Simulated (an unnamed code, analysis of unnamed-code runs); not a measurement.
# AlN (F-43m): V_Al, q = −1, part 2 of 2

Wanted: the geometry of V_Al at charge −1 in AlN (F-43m), and the states that it brings. We take a cell of 54 host atoms with 1 Al taken out.

unnamed code; plane-wave PAW DFT, PBE; relaxation and single points of a defect supercell at fixed charge in a uniform background.

So far: The structure; Geometry, PBE.

## 3. Single point on the relaxed structure

Level of this step: plane-wave PAW DFT, PBE; single point of a charged defect supercell on the structure relaxed with PBE; PAW set soft_1 (unnamed code).

Defect states can disperse in a cell of this size, so the energy is taken again at a 2×2×2 shifted mesh, on the relaxed structure. This run also reports how far each state near the gap is spread, and the spin density at the nuclei.

The sampling is now a 2×2×2 shifted mesh.

File qm1_M2.point/input.yaml:

```yaml
crystal:
  checkpoint: "../qm1_M2.relax_smeared.run"
  host: checkpoint
total_charge: -1
basis:
  ecutwfc: 420
  xc_grid: 2
hamiltonian:
  xc: pbe
  pseudopotentials: { kind: paw, paw: { folder: soft_1 } }
kpoints:
  mp_grid: { grid: [2, 2, 2], shift: [0.5, 0.5, 0.5] }
magnetization:
  spin_polarized: true
  initial_magnetization: 2
  spin_locking: { lock_magnetization: hard }
scf:
  occupations: { method: fermi_dirac, width: 0.01 }
  max_iter: 80
output:
  forces: true
  eigenvalues: true
  charged_corrections:
    epsilon: 4.64
    static_epsilon: 8.51
    defect_position: [0.333333, 0.666667, 0.666667]
  eigenstates: { localisation: true }
  populations: true
  efg: {}
  band_densities: [{ bands: [v1, v1] }, { bands: [c1, c1] }]
  write_density: true
  write_potential: true
  volumetric_format: npy
checkpoint:
  read: "../qm1_M2.relax_smeared.run"
  write: "../qm1_M2.point.run"
  compress: false
  write_wavefunctions: false
  write_every: 100000
```

Launch:

```console
dft run input.yaml --threads 4 --pin off --max-ram 7536MiB --backend cpu --events-out ev --progress --plain --runs-dir out
```

Numbers of over 12 decimals in the logs are rounded to 6 here.

Log:

```text
[...]
crystal.checkpoint: the structure is that of <dir>, a `relax` run, at its step 7: its result, under pbe at a charge of -1 e; 53 atoms read, 0 with a starting moment; crystal.structure_sha256 for this input is
[...]
Crystal: 53 atoms, lattice volume = 575.972 Å³
Basis set: ecut = 420 eV, 11191 PW (Γ), exchange–correlation on 128×128×128 points (8 copies of the dense FFT grid, shifted against one another)
Bands: 161, of which v1, the nominal top of the filled ones, is band 107 counted from 1 (106 counted from 0)
Symmetry: 1 space group operations
[...]
k-points: 4 of 8 (time reversal used)
[...]
Stability of the state it starts from, as read at its close in the collinear treatment: not read negative (Ritz values of 1 − χ₀K, real part plus size of imaginary part, from 0.71 to 0.82, by its mixing steps under no symmetry); [...]
Starting moments: Σ|m| = 2 μB on 53 of 53 sites; this step starts from the density that it was given
[...]
SCF iter   9: F=-24400.154314 eV  HF=-24400.154314 eV  |F-HF|=2.13e-8  |Δ(HF+E_count)|=   1.85e-7  Δρ=1.72e-6 (↑1.55e-6 ↓1.72e-6)  dr2=6.00e-8  dr2_m=1.27e-9  M=2.000 μB ∫|m|=2.162 μB  ethr=4.67e-11  ⟨swp⟩=15.1  Hψ=9427  notcnv=0
SCF 1 converged in 9 iterations: F = -24400.154314 eV  dr2 = 6.00e-8
[...]
SCF converged after 9 iterations
[...]
Magnetization: 2.0000 μB (108.0000 up, 106.0000 down)
Absolute magnetization: 2.1653 μB (∫|ρ↑−ρ↓|, with the PAW one-centre terms)
[...]
Per-site moments (μB) at R_I (Å): [(8.647791690893573e-6, 0.786088), (-0.000237045, 0.787945), (1.134888740254705e-5, 0.786059), [... 50 left out ...]
Free energy (F): -24400.154314 eV
[...]
Internal energy: -24400.154279 eV  (E = F + TS)
E sigma→0 (E₀):  -24400.154297 eV
Entropy (-TS):   -0.000034 eV (-0.001 meV/atom)
Fermi energy:    7.683675 (↑ 8.597916, ↓ 7.683675) eV
[...]
--- Forces (eV/Å), atoms counted from 1 ---
  atom   1  Al    -0.01855665     0.00189658     0.00287869
  atom   2  N      0.01016318     0.00160533     0.00021754
  [... 10 atoms left out ...]
  atom  13  Al     0.00693010     0.04436801    -0.00122452
  [... 3 atoms left out ...]
  atom  17  Al    -0.01349234    -0.03072053    -0.03222053
  atom  18  N     -0.14384703     0.14230430     0.14511010
  [... 6 atoms left out ...]
  atom  25  Al     0.04604732     0.01166757    -0.00288715
  [... 3 atoms left out ...]
  atom  29  Al    -0.03278417    -0.01837457    -0.03363596
  atom  30  N      0.14395400    -0.14534298     0.14425079
  atom  31  Al    -0.02114778    -0.01997467     0.06166552
  [... 2 atoms left out ...]
  atom  34  N      0.14230799     0.14207325    -0.14662388
  atom  35  N     -0.13323220    -0.13394976    -0.13351684
  [... 10 atoms left out ...]
  atom  46  Al    -0.00518641     0.01298565     0.04361017
  [... 7 atoms left out ...]
  max |Σ_I F_I| component: 3.18e-5 eV/Å
--- PAW observables at the nuclei: V_zz in 10²¹ V/m², potentials from the cell's mean, atoms counted from 1 ---
  [... 24 lines on atoms farther from the defect left out ...]
  atom  13  Al V_zz =    -1.446125   η = 0.1526   by run symmetry: allowed
            electrostatic potential = -1230.765300 V   contact ρ = 10126.578292 e/Å³   contact ρ_s (e/Å³): all electrons -0.093440, valence -0.095881
  [... 6 lines on atoms farther from the defect left out ...]
  atom  17  Al V_zz =    -1.436168   η = 0.1380   by run symmetry: allowed
[...]
atom  18  N  V_zz =    +3.860106   η = 0.0118   by run symmetry: allowed
[...]
atom  25  Al V_zz =    -1.451984   η = 0.1547   by run symmetry: allowed
[...]
atom  29  Al V_zz =    -1.440776   η = 0.1340   by run symmetry: allowed
[...]
atom  30  N  V_zz =    +3.848403   η = 0.0122   by run symmetry: allowed
[...]
atom  31  Al V_zz =    -1.479724   η = 0.1482   by run symmetry: allowed
[...]
atom  34  N  V_zz =    +3.852384   η = 0.0114   by run symmetry: allowed
[...]
atom  35  N  V_zz =    +3.404569   η = 0.0002   by run symmetry: allowed
[...]
atom  46  Al V_zz =    -1.454384   η = 0.1604   by run symmetry: allowed
[...]
--- Charged-cell corrections in eV (Makov–Payne, q = -1.000 e, ε = 4.640 of the electrons, 8.510 with the ions) ---
[...]
E_corr1          = +0.538654  (monopole, q²α_M/2εL)
  F Makov-Payne    = n/a  (the rows are of the electrons' constant alone; dft place-levels tells what screens the charge)
[...]
--- Band table (eV; the first three rows and the last of 8) ---
[...]
[... further k-points left out ...]
--- Löwdin populations: 53 sites ---
  site symbol       q [e]    m [muB]
     0     Al      1.9581    -0.0002
     1      N      5.9973    -0.0003
  [... 10 atoms left out ...]
    12     Al      1.9544    -0.0111
  [... 3 atoms left out ...]
    16     Al      1.9544    -0.0103
    17      N      5.8801     0.4488
  [... 6 atoms left out ...]
    24     Al      1.9544    -0.0111
  [... 3 atoms left out ...]
    28     Al      1.9544    -0.0102
    29      N      5.8806     0.4478
    30     Al      1.9550    -0.0094
  [... 2 atoms left out ...]
    33      N      5.8804     0.4481
    34      N      5.8897     0.4209
  [... 10 atoms left out ...]
    45     Al      1.9545    -0.0111
  [... 7 atoms left out ...]
  spilling = 0.007502 (of n_electrons = 214.000000)
--- Band densities, each state counted as filled ---
  window                                       electrons  max residual (eV)  cut levels
  bands: [v1, v1]                    1.000000 + 1.000000             5.6e-5           5
  bands: [c1, c1]                    1.000000 + 1.000000             5.6e-5           5
```

Elapsed: 55 s, on 4 threads of Arm Neoverse V2, shared host; peak memory 2.1 GiB; 3.5 min of CPU time.

Reading the cycles: dr2 is the Hartree energy of the density residual (eV), the measure of convergence; HF is the Harris–Foulkes estimate of the energy, which meets the free energy F at convergence.

Under PBE at a 2×2×2 shifted mesh the largest force component on this structure is 0.15 eV/Å, so it isn't at rest in these settings.

States next to the filling edge at the first k-point, on the run's own zero (eigenstates.tsv). The participation number counts the atoms that a state is spread over, of 53; bands count from 0.

```
spin  band  energy (eV)  occupation  participation  largest share on  share
down   100        6.127        1.00            8.2               N34   0.18
down   101        6.131        1.00           26.0               N35   0.07
down   102        6.131        1.00           26.0               N35   0.07
down   103        6.257        1.00           25.0               N35   0.11
down   104        6.257        1.00           24.9               N35   0.11
down   105        7.612        1.00            2.9               N35   0.57
down   106        7.814        0.00            3.8               N34   0.36
down   107        7.815        0.00            3.8               N18   0.47
down   108       10.848        0.00           46.3              Al36   0.04
down   109       10.962        0.00           47.1              Al11   0.03
down   110       10.962        0.00           47.1              Al27   0.03
  up   102        6.057        1.00           25.7               N35   0.08
  up   103        6.195        1.00           29.8               N35   0.06
  up   104        6.195        1.00           29.8               N35   0.06
  up   105        6.787        1.00            3.2               N35   0.54
  up   106        6.931        1.00            4.6               N18   0.37
  up   107        6.931        1.00            4.6               N30   0.41
  up   108       10.834        0.00           46.3              Al36   0.04
  up   109       10.956        0.00           46.9               N39   0.03
  up   110       10.959        0.00           47.1              Al11   0.03
  up   111       10.959        0.00           47.1              Al27   0.03
  up   112       11.658        0.00           44.3              Al15   0.03
```

Under PBE at the first k-point of a 2×2×2 shifted mesh, the highest filled state is spin down, spread over 3 of 53 atoms, and the lowest empty one, 0.20 eV above it, is spin down, spread over 4 of 53 atoms.

Löwdin populations of the atoms near the centre, and their excess over far atoms of the same element, which can also hold differences between inequivalent host sites (the log counts sites from 0):

```
atom  distance from the centre (Å)  electrons  excess
 N30                          2.13      5.881  -0.114
 N18                          2.13      5.880  -0.114
 N35                          2.13      5.890  -0.105
 N34                          2.14      5.880  -0.114
Al25                          3.10      1.954  -0.004
Al13                          3.10      1.954  -0.004
Al31                          3.10      1.955  -0.004
Al29                          3.10      1.954  -0.004
```

The largest moments in the atoms' spheres: N18 0.30, N34 0.30, N30 0.30, N35 0.28, N41 0.05, N20 0.05 μB.

Contact couplings A = (2/3) μ0 ge μB gN μN ρs / (2S h), for each element's most abundant magnetic isotope:

```
atom  isotope  distance from the centre (Å)  contact spin density (e/Å³)  A (MHz)
 Al5     27Al                          3.11                      -0.0935     -8.1
Al13     27Al                          3.10                      -0.0934     -8.1
Al21     27Al                          3.11                      -0.0934     -8.1
Al50     27Al                          3.11                      -0.0933     -8.1
Al25     27Al                          3.10                      -0.0933     -8.1
Al46     27Al                          3.10                      -0.0933     -8.1
Al17     27Al                          3.10                      -0.0857     -7.4
Al33     27Al                          3.11                      -0.0856     -7.4
Al29     27Al                          3.10                      -0.0855     -7.4
Al31     27Al                          3.10                      -0.0788     -6.8
```

Spin density in the ac plane at fractional y = 0.667, through the centre, with atoms of Al within 0.45 Å of it.

Values in e/Å³, 13 rows by 16 columns, each cell a mean:
```
-0.001  0.000  0.000  0.000  0.000  0.000  0.000  0.000  0.000  0.000  0.000  0.000  0.000  0.000 -0.001  0.000
 0.001  0.003  0.006  0.001  0.001  0.006  0.003  0.003  0.004  0.000  0.000  0.000  0.001  0.000  0.000  0.005
 0.003  0.030  0.051  0.011  0.001  0.012  0.046  0.029  0.004  0.002  0.001  0.006  0.003  0.006  0.001  0.003
-0.002  0.012  0.049  0.021  0.002  0.002  0.021  0.044  0.011 -0.001  0.000  0.004  0.004  0.004  0.004  0.000
 0.000  0.000  0.006  0.006  0.001 -0.001  0.001  0.006  0.006  0.001  0.000  0.000  0.001  0.000  0.001  0.000
 0.000  0.000  0.000  0.000  0.001  0.006  0.011  0.005  0.001  0.000  0.000  0.000  0.000  0.000  0.000  0.000
 0.000  0.000  0.000  0.000  0.001  0.013  0.050  0.047  0.010  0.000  0.000  0.000  0.000  0.000  0.000  0.000
 0.000  0.000  0.000  0.000  0.000  0.001  0.015  0.030  0.007 -0.001  0.000  0.000  0.000  0.000  0.000  0.000
 0.000  0.000  0.000  0.000  0.000  0.000 -0.001  0.004  0.005  0.000  0.000  0.000  0.000  0.000  0.000  0.000
 0.000  0.000  0.000  0.000  0.000  0.001  0.001  0.001  0.003  0.001  0.000  0.002  0.001  0.000  0.000  0.000
 0.000  0.000  0.000  0.000  0.000  0.001  0.005  0.005  0.000 -0.001  0.001  0.007  0.004  0.000  0.000  0.000
 0.000  0.000  0.000  0.000  0.000  0.001  0.004  0.004  0.001  0.000  0.000  0.002  0.003  0.004  0.002  0.000
 0.000  0.000  0.000  0.000  0.000  0.000  0.003  0.005  0.001  0.000  0.000  0.000  0.001  0.006  0.004  0.000
```
Columns run along a (9.3 Å), rows up along c (9.3 Å). Atoms in or near the plane, at fractional coordinates: Al at (0.00, 0.00), Al at (0.00, 0.33), Al at (0.00, 0.67), Al at (0.33, 0.00), Al at (0.33, 0.33), Al at (0.67, 0.00), Al at (0.67, 0.33), Al at (0.67, 0.67).

Valence density in the ac plane at fractional y = 0.667, through the centre, with atoms of Al within 0.45 Å of it. It is the smooth field of the valence electrons, not physical close to the nuclei.

Values in e/Å³, 13 rows by 16 columns, each cell a mean:
```
0.1 0.1 0.1 0.1 0.1 0.1 0.2 0.2 0.1 0.1 0.1 0.1 0.2 0.1 0.1 0.1
0.5 0.5 0.2 0.1 0.1 0.2 0.5 0.4 0.2 0.1 0.2 0.5 0.4 0.2 0.1 0.2
0.6 0.9 0.4 0.1 0.0 0.1 0.5 0.9 0.5 0.2 0.2 0.7 1.1 0.6 0.2 0.2
0.3 0.6 0.4 0.1 0.0 0.0 0.1 0.4 0.5 0.3 0.1 0.3 0.8 0.7 0.4 0.1
0.1 0.2 0.2 0.1 0.0 0.0 0.0 0.1 0.1 0.2 0.1 0.1 0.2 0.2 0.2 0.1
0.3 0.3 0.2 0.1 0.0 0.1 0.1 0.1 0.0 0.1 0.2 0.3 0.3 0.1 0.1 0.2
0.5 0.9 0.6 0.2 0.1 0.2 0.4 0.4 0.2 0.1 0.2 0.7 0.9 0.4 0.1 0.2
0.3 0.9 1.0 0.5 0.2 0.2 0.6 0.9 0.6 0.2 0.2 0.5 1.0 0.8 0.3 0.1
0.1 0.3 0.4 0.3 0.1 0.1 0.2 0.5 0.5 0.3 0.1 0.1 0.3 0.4 0.3 0.1
0.2 0.2 0.1 0.1 0.1 0.2 0.2 0.2 0.1 0.1 0.2 0.2 0.2 0.1 0.1 0.1
0.5 0.7 0.4 0.1 0.1 0.3 0.7 0.5 0.2 0.1 0.2 0.6 0.7 0.3 0.1 0.2
0.4 1.1 1.0 0.4 0.2 0.3 0.8 1.2 0.6 0.2 0.2 0.6 1.2 0.8 0.3 0.2
0.1 0.4 0.6 0.4 0.2 0.1 0.3 0.6 0.5 0.2 0.1 0.2 0.5 0.5 0.3 0.1
```
Columns run along a (9.3 Å), rows up along c (9.3 Å). Atoms in or near the plane, at fractional coordinates: Al at (0.00, 0.00), Al at (0.00, 0.33), Al at (0.00, 0.67), Al at (0.33, 0.00), Al at (0.33, 0.33), Al at (0.67, 0.00), Al at (0.67, 0.33), Al at (0.67, 0.67).

Electrostatic potential energy in the ac plane at fractional y = 0.667, through the centre, with atoms of Al within 0.45 Å of it. With pseudopotentials it is smooth inside the atoms' cores, unlike the true potential.

Ten even steps from '0' (-7 eV) to '9' (16 eV), each cell a mean:
```
85036630583056621771166513
11036763010046652010156641
32356776532356766422466765
65567888775566666654566666
54367888886336544552156545
24357888888645400133025200
31467899998876304413445114
93157889999887406960466218
85036888999887621771166513
11036788899888752010156641
32246778888888775422466665
65456667788887766654566666
54125544566667544552156544
24203410135335400133025200
21344402422435303312444104
93156513981256406960466218
85036630583056621771166413
11036663010046752010156641
32246666532356766422466665
65456666665566666654566666
64125644563036544552156545
24203410034014300133025200
21344402412445303313445104
93156504981366406960466218
```
Columns run along a (9.3 Å; values clipped at the 3rd and 97th percentile), rows up along c (9.3 Å). Atoms in or near the plane, at fractional coordinates: Al at (0.00, 0.00), Al at (0.00, 0.33), Al at (0.00, 0.67), Al at (0.33, 0.00), Al at (0.33, 0.33), Al at (0.67, 0.00), Al at (0.67, 0.33), Al at (0.67, 0.67).

From the caveats of place-levels on the PBE run of this state at a 2×2×2 shifted mesh, each cut to its opening words:

- charge −1 (2 μB): its alignment with the host at atomic sites is doubtful: the mean over the far sites moves by +0.1345 eV from their farther parts to their nearer, more than [...]

## 4. Summary of results

* charge: −1
* total moment: 2.00 μB, locked in the input
* energy gained in the first finished relaxation of this state as set up: 2.55 eV, from the randomly displaced start
* largest displacement from the ideal sites: 0.23 Å
* atoms nearest to the centre: N 2.13, N 2.13, N 2.13, N 2.14, Al 3.10, Al 3.10, Al 3.10, Al 3.10, Al 3.10, Al 3.10, Al 3.11, Al 3.11, Al 3.11, Al 3.11 Å
* correction by place-levels, image charge and alignment (PBE): 0.63 eV
* highest filled state at the first k-point: spin down, spread over 3 of 53 atoms
* lowest empty state at the first k-point: 0.20 eV above it, spin down, spread over 4 of 53 atoms
* largest moment in an atom's sphere: 0.30 μB on N18; 3 others come within a tenth of that
* largest contact hyperfine coupling: -8.1 MHz (27Al, Al5)

At charge −1 the cell relaxes by 2.55 eV from its start (a figure that depends in part on that start) in its first finished relaxation; after the last one (PBE) atoms stand up to 0.23 Å from the ideal sites; at the first k-point the highest filled state is spread over 3 of 53 atoms and the lowest empty one lies 0.20 eV above it. place-levels (PBE) holds charge −1 at 2 μB (lowest) and 0 μB (0.41 eV over the lowest), and puts (0/−1) at 1.18 eV above the valence top, with a gap of 3.31 eV. The energy fell by 2.548 eV from the randomly displaced start; against the sites as typed, N35 ends farthest off, by 0.23 Å, once the mean shift is taken out. Against a neutral run at the same places, place-levels reads the difference in charge as narrow (1.01 Å where it is widest against the cell, wide from 1.32 Å); the carrier so read can be that of either run. What this leaves open: PBE makes the gap too small and tends to spread out bound carriers; force components of up to 0.15 eV/Å remain in a run at the final settings.

[Logs are printed without paths, hosts, clocks, repeated set-up lines and the standing remarks that a program may print on its own settings, such as how far it seeks lower states.]

[Hosts, paths, dates, database ids (printed as entryN), source tags and the programs' standing remarks are cut or masked in the printed files.]

[A defect's name tells the site on which it was built; relaxed atoms can leave that site.]

[For some hosts the program warned that the k-mesh of the response run may be too coarse for force constants and the static dielectric constant; such warnings are not shown here.]
